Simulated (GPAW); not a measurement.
# A resonance of the Cu K edge of Cu2O (Cuprite, Pn-3m) against bond length

The cell was scaled uniformly, with the atoms at fixed fractional places, and the Cu K spectrum of atom 1 (2 O at 1.84 Å (linear, site symmetry -3m) at V × 1) was computed each time (GPAW, PBE + U (Cu 5 eV), full core hole (charged cell), 12-atom cell with 6.0 Å between holes, 6×6×6 k points, dipole transitions, Gaussian full width 1.55 eV up to 4 eV, rising linearly to 3.5 eV at 25 eV). One of the maxima over 12 eV that can be followed through the series is drawn at random; its energy counts from each run's own zero, the lowest empty level, and is refined by a parabola through three grid points.

| volume | nearest distance R (Å) | maximum (eV) |
| --- | --- | --- |
| V × 0.94 | 1.807 | ? |
| V × 0.97 | 1.826 | 13.96 |
| V × 1 | 1.845 | 13.72 |
| V × 1.03 | 1.863 | 13.49 |
| V × 1.06 | 1.881 | 13.27 |

The database entry behind the starting cell differs from later determinations by our own check (0.1 to 0.3 % short, probably kX units), so it need not match the best structure at ambient conditions.

Q: A scattering resonance should follow E = a + b/R². Fit this to the given rows and predict the maximum at V × 0.94.

With x = 1/R²: 0.29992, 0.29377, 0.28812 and 0.28263 Å⁻², mean 0.29111; the mean of E is 13.610 eV. Σ(x − x̄)(E − Ē) = 0.006618 and Σ(x − x̄)² = 0.0001655, so b = 40.0 eV Å² and a = 13.610 − 40.0 × 0.29111 = 1.97 eV. The line passes the given rows within 0.00 eV. At R = 1.807 Å, x = 0.30626 and E = 14.22 eV. The run gives 14.22 eV: the extrapolation misses by -0.00 eV, against a total move of 0.95 eV over the series. The offset a shouldn't be read as the rule's energy origin: the zero itself moves with volume. Over so small a range of R any smooth trend fits this form. The hole lies in one spin channel, while the script sums the empty states of both and takes the lower zero; where the two channels are split, this blurs and shifts the curve. The script folds with a Gaussian, whereas the core hole's own line is a Lorentzian, so the onset is too steep and the first peak too high.

Measured cost of this study's runs, whether or not they are used above (GPAW, PBE+U, spin-polarised, Cu2O, cutoff 500 eV), all on 4 MPI ranks of Intel Xeon Platinum 8488C (Sapphire Rapids), shared host:

| run | atoms | k-mesh | spectrum's k-mesh | empty bands | core hole | wall time |
| --- | --- | --- | --- | --- | --- | --- |
| SCF | 6 | 6×6×6 | – | – | – | 44 s |
| core-level spectrum | 12 | 4×4×4 | 6×6×6 | 95 | FCH | 5 min |
| core-level spectrum | 12 | 4×4×4 | 6×6×6 | 89 | FCH | 4.6 min |
| core-level spectrum | 12 | 4×4×4 | 6×6×6 | 92 | FCH | 4.9 min |
| core-level spectrum | 12 | 4×4×4 | 6×6×6 | 98 | FCH | 5 min |
| core-level spectrum | 12 | 4×4×4 | 6×6×6 | 100 | FCH | 5.1 min |

[Hosts, paths, dates, database ids (printed as entryN), source tags and the programs' standing remarks are cut or masked in the printed files.]

[Lists of maxima count a maximum above −3 eV only where it reaches 4 % of the highest in the window and stands out from its surroundings by 2 % of it (1.5 % where it reaches 55 %); shoulders and weaker maxima are passed over, and of the rest the first, up to two pre-edge ones and the few strongest are named.]
